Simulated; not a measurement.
# GdTiGe: parallel and opposed starts, part 2 of 2

Aim: find out whether GdTiGe carries moments, and which collinear order costs least.

Plane-wave spin-polarised DFT; first run at PBEsol with U = 6 eV on Gd f; each input names its own settings.

So far, largest site moment (μB): step 2 (run 1 (ferro ++)) 7.22; step 3 (order 2, typed as antiferro +−) 7.11; step 4 (start 3: antiferro q=(1/2,1/2,0) +−+−) 7.12.

In doubt: couplings from runs with rigid moments are approximate, which bears on exchange couplings and what follows from them.

## (5) Run 4 (antiferro q=(0,0,1/2) +−+−)

Level of this step: PBEsol with U = 6 eV on Gd f; plane-wave spin-polarised DFT, collinear, default PAW files, self-consistent single point.

The density is converged from the given moments; the state reached depends on that start.

This order needs a doubled cell of 12 atoms.

This run holds the same structure in another cell (a 8.138 → 4.069 Å, b 5.754 → 4.069 Å, c 7.725 → 15.450 Å, γ 45.0 → 90.0°).

Input file input.yaml:

```yaml
crystal:
  lattice:
    - [4.069, 0.0, 0.0]
    - [0.0, 4.069, 0.0]
    - [0.0, 0.0, 15.45]
  atoms:
    - { symbol: Gd, position: [0.5, 0.0, 0.326], spin: 7.0 }
    - { symbol: Gd, position: [0.5, 0.0, 0.826], spin: -7.0 }
    - { symbol: Gd, position: [0.0, 0.5, 0.174], spin: 7.0 }
    - { symbol: Gd, position: [0.0, 0.5, 0.674], spin: -7.0 }
    - { symbol: Ti, position: [0.0, 0.0, 0.0] }
    - { symbol: Ti, position: [0.0, 0.0, 0.5] }
    - { symbol: Ti, position: [0.5, 0.5, 0.0] }
    - { symbol: Ti, position: [0.5, 0.5, 0.5] }
    - { symbol: Ge, position: [0.5, 0.0, 0.1185] }
    - { symbol: Ge, position: [0.5, 0.0, 0.6185] }
    - { symbol: Ge, position: [0.0, 0.5, 0.3815] }
    - { symbol: Ge, position: [0.0, 0.5, 0.8815] }
magnetization:
  spin_polarized: true
kpoints:
  mp_grid: { grid: [8, 8, 3] }
hamiltonian:
  xc: pbesol
  hubbard:
    sites: [{ species: Gd, l: f, u_eff: 6.0 }]
    projectors: ortho-atomic
scf:
  occupations: { method: fermi_dirac, width: 0.1 }
  lower_state_search: "off"
checkpoint:
  write: ground.run
  compress: false
  write_wavefunctions: false
  write_every: 100000
```

Command:

```sh
dft run input.yaml --threads 4 --pin off --max-ram 8192MiB --backend cpu --events-out ev --progress --plain --runs-dir out
```

Numbers of over 12 decimals in the logs are rounded to 6 here.

Log:

```text
[...]
Crystal: 12 atoms, lattice volume = 255.802 Å³
Basis set: ecut = 420 eV, 5019 PW (Γ)
Bands: 123, of which v1, the nominal top of the filled ones, is band 88 counted from 1 (87 counted from 0)
Symmetry: 16 space group operations
[...]
k-points: 30 of 192
[...]
Starting moments: Σ|m| = 28 μB on 4 of 12 sites
[...]
Free energy (F): -63829.755986 eV
[...]
Internal energy: -63829.372642 eV  (E = F + TS)
E sigma→0 (E₀):  -63829.564314 eV
Entropy (-TS):   -0.383344 eV (-31.945 meV/atom)
Fermi energy:    12.914137 eV
[...]
Occupation matrices written to <dir>
[key lines of the parts left out:]
SCF converged after 15 iterations
Magnetization: 0.0000 μB (88.0000 up, 88.0000 down)
```

The job ended after 33 s (4 threads of Intel Xeon Platinum 8375C at 2.90GHz (Ice Lake), shared host; peak memory 2.1 GiB; 2.1 min of CPU time).

The run ends antiferromagnetic, with moments up to 7.24 μB, 3.99 meV an atom below the first run in free energy.

## (6) Run 5 (antiferro q=(0,1/2,0) +−+−)

This order needs a doubled cell of 12 atoms.

This run holds the same structure in another cell (b 4.069 → 8.138 Å, c 15.450 → 7.725 Å).

input.yaml, the sections that differ from step 5:

```yaml
crystal:
  lattice:
    - [4.069, 0.0, 0.0]
    - [0.0, 8.138, 0.0]
    - [0.0, 0.0, 7.725]
  atoms:
    - { symbol: Gd, position: [0.5, 0.0, 0.652], spin: 7.0 }
    - { symbol: Gd, position: [0.5, 0.5, 0.652], spin: -7.0 }
    - { symbol: Gd, position: [0.0, 0.25, 0.348], spin: 7.0 }
    - { symbol: Gd, position: [0.0, 0.75, 0.348], spin: -7.0 }
    - { symbol: Ti, position: [0.0, 0.0, 0.0] }
    - { symbol: Ti, position: [0.0, 0.5, 0.0] }
    - { symbol: Ti, position: [0.5, 0.25, 0.0] }
    - { symbol: Ti, position: [0.5, 0.75, 0.0] }
    - { symbol: Ge, position: [0.5, 0.0, 0.237] }
    - { symbol: Ge, position: [0.5, 0.5, 0.237] }
    - { symbol: Ge, position: [0.0, 0.25, 0.763] }
    - { symbol: Ge, position: [0.0, 0.75, 0.763] }
kpoints:
  mp_grid: { grid: [8, 4, 6] }
# magnetization, hamiltonian, scf, checkpoint: as in step 5
```

Log:

```text
[...]
Crystal: 12 atoms, lattice volume = 255.802 Å³
Basis set: ecut = 420 eV, 4983 PW (Γ)
Bands: 123, of which v1, the nominal top of the filled ones, is band 88 counted from 1 (87 counted from 0)
Symmetry: 4 space group operations
[...]
k-points: 70 of 192
[...]
Starting moments: Σ|m| = 28 μB on 4 of 12 sites
[...]
Free energy (F): -63829.494630 eV
[...]
Internal energy: -63829.024914 eV  (E = F + TS)
E sigma→0 (E₀):  -63829.259772 eV
Entropy (-TS):   -0.469716 eV (-39.143 meV/atom)
Fermi energy:    12.915870 eV
[...]
Occupation matrices written to <dir>
[key lines of the parts left out:]
SCF converged after 17 iterations
Magnetization: 0.0000 μB (88.0000 up, 88.0000 down)
```

It took 67 s on 4 threads; peak memory 3.6 GiB; 4.3 min of CPU time.

The run ends antiferromagnetic, with moments up to 7.15 μB, 17.8 meV an atom above the first run in free energy.

## (7) Start 6: antiferro q=(0,0,1/2) +−−+

This order needs a doubled cell of 12 atoms.

input.yaml, the sections that differ from step 6:

```yaml
crystal:
  lattice:
    - [4.069, 0.0, 0.0]
    - [0.0, 4.069, 0.0]
    - [0.0, 0.0, 15.45]
  atoms:
    - { symbol: Gd, position: [0.5, 0.0, 0.326], spin: 7.0 }
    - { symbol: Gd, position: [0.5, 0.0, 0.826], spin: -7.0 }
    - { symbol: Gd, position: [0.0, 0.5, 0.174], spin: -7.0 }
    - { symbol: Gd, position: [0.0, 0.5, 0.674], spin: 7.0 }
    - { symbol: Ti, position: [0.0, 0.0, 0.0] }
    - { symbol: Ti, position: [0.0, 0.0, 0.5] }
    - { symbol: Ti, position: [0.5, 0.5, 0.0] }
    - { symbol: Ti, position: [0.5, 0.5, 0.5] }
    - { symbol: Ge, position: [0.5, 0.0, 0.1185] }
    - { symbol: Ge, position: [0.5, 0.0, 0.6185] }
    - { symbol: Ge, position: [0.0, 0.5, 0.3815] }
    - { symbol: Ge, position: [0.0, 0.5, 0.8815] }
kpoints:
  mp_grid: { grid: [8, 8, 3] }
# magnetization, hamiltonian, scf, checkpoint: as in step 6
```

Log:

```text
[...]
Crystal: 12 atoms, lattice volume = 255.802 Å³
Basis set: ecut = 420 eV, 5019 PW (Γ)
Bands: 123, of which v1, the nominal top of the filled ones, is band 88 counted from 1 (87 counted from 0)
Symmetry: 16 space group operations
[...]
k-points: 30 of 192
[...]
Starting moments: Σ|m| = 28 μB on 4 of 12 sites
[...]
Free energy (F): -63829.429776 eV
[...]
Internal energy: -63828.965828 eV  (E = F + TS)
E sigma→0 (E₀):  -63829.197802 eV
Entropy (-TS):   -0.463947 eV (-38.662 meV/atom)
Fermi energy:    12.912728 eV
[...]
Occupation matrices written to <dir>
[key lines of the parts left out:]
SCF converged after 18 iterations
Magnetization: 0.0000 μB (88.0000 up, 88.0000 down)
```

Wall time 30 s (4 threads); peak memory 2.1 GiB.

The run ends antiferromagnetic, with moments up to 7.10 μB, 23.2 meV an atom above the first run in free energy.

## (8) The states side by side

Lowest of the starts tried; no proof of the ground state. Ranking, by row:

```csv
typed order,final state,order kept,energy over the lowest (meV an atom),energy (meV a magnetic atom),largest moment (μB),net moment (μB a cell),atoms
"antiferro q=(0,0,1/2) +-+-",antiferromagnetic,yes,0,0,7.243,0,12
ferro ++,ferromagnetic,yes,3.994,11.98,7.221,14.51,6
"antiferro q=(0,1/2,0) +-+-",antiferromagnetic,yes,21.78,65.34,7.147,0,12
"antiferro q=(1/2,1/2,0) +-+-",antiferromagnetic,yes,24.73,74.18,7.12,0,12
antiferro +-,antiferromagnetic,yes,26.72,80.15,7.106,0,6
"antiferro q=(0,0,1/2) +--+",antiferromagnetic,yes,27.18,81.55,7.095,0,12
```

## (9) Against a Heisenberg model

Couplings from a run on the lowest state (rigid moments), the nearest shells, then any above a tenth of the largest J:

```csv
pair,distance (Å),mean J (meV),range within the shell (meV)
Gd–Gd,3.71,12.4,0
Gd–Gd,4.07,4.46,0
Gd–Gd,5.75,0.517,0
Gd–Gd,6.10,-0.676,0
Gd–Gd,6.85,0.303,0
Gd–Gd,7.72,-0.454,0
Gd–Gd,8.14,0.0178,0
Gd–Gd,8.38,-0.0325,0
```

With E = −Σ J e·e over ordered pairs, summed pair by pair out to 11.51 Å, the orders cost (meV a magnetic atom):

```csv
typed order,self-consistent,from the couplings
"antiferro q=(0,0,1/2) +-+-",0.0,0.0
ferro ++,12.0,8.0
"antiferro q=(0,1/2,0) +-+-",65.3,81.0
"antiferro q=(1/2,1/2,0) +-+-",74.2,93.8
antiferro +-,80.2,108.8
"antiferro q=(0,0,1/2) +--+",81.6,112.6
```

## (10) What came out

| Property | Result |
| --- | --- |
| lowest state found | antiferromagnetic (typed antiferro q=(0,0,1/2) +−+−) |
| largest site moment in that state | 7.24 μB |
| net moment a cell in that state | 0 μB |
| next state | ferromagnetic, 12.0 meV a magnetic atom higher |

In words: Of the runs that finished, the antiferromagnetic state from the start «antiferro q=(0,0,1/2) +−+−» lies lowest, with moments up to 7.24 μB, 12 meV a magnetic atom below the next, a ferromagnetic state. The moments on Gd change by no more than 3 % between the orders, so they keep their size. The couplings rank the orders as the self-consistent runs do; the largest miss is 31.1 meV, on an order at 81.6 meV.

To bear in mind: Only free energies at a smearing of 0.1 eV are compared; with states at the Fermi level the differences shift at zero width. Only 6 distinct end states were reached, which is no proof of the ground state: further patterns and wavevectors are not in the ranking. The cell is a database entry; whether it is the phase that this substance takes at low temperature was not checked, so the results belong to this structure alone. The program's own search for lower states was off in the run that this rests on. The 4f shell is half filled, so it carries no orbital moment to first order.

[Logs and program files are shortened in this print: banners, set-up blocks, solver, clock and traceback lines can be left out without a mark of their own.]

[Logs are printed without paths, hosts, clocks, repeated set-up lines and the standing remarks that a program may print on its own settings, such as how far it seeks lower states.]

[Hosts, paths, dates, database ids (printed as entryN), source tags and the programs' standing remarks are cut or masked in the printed files.]

[Where a cell is said to come from a database of computed structures, the database is the Materials Project.]
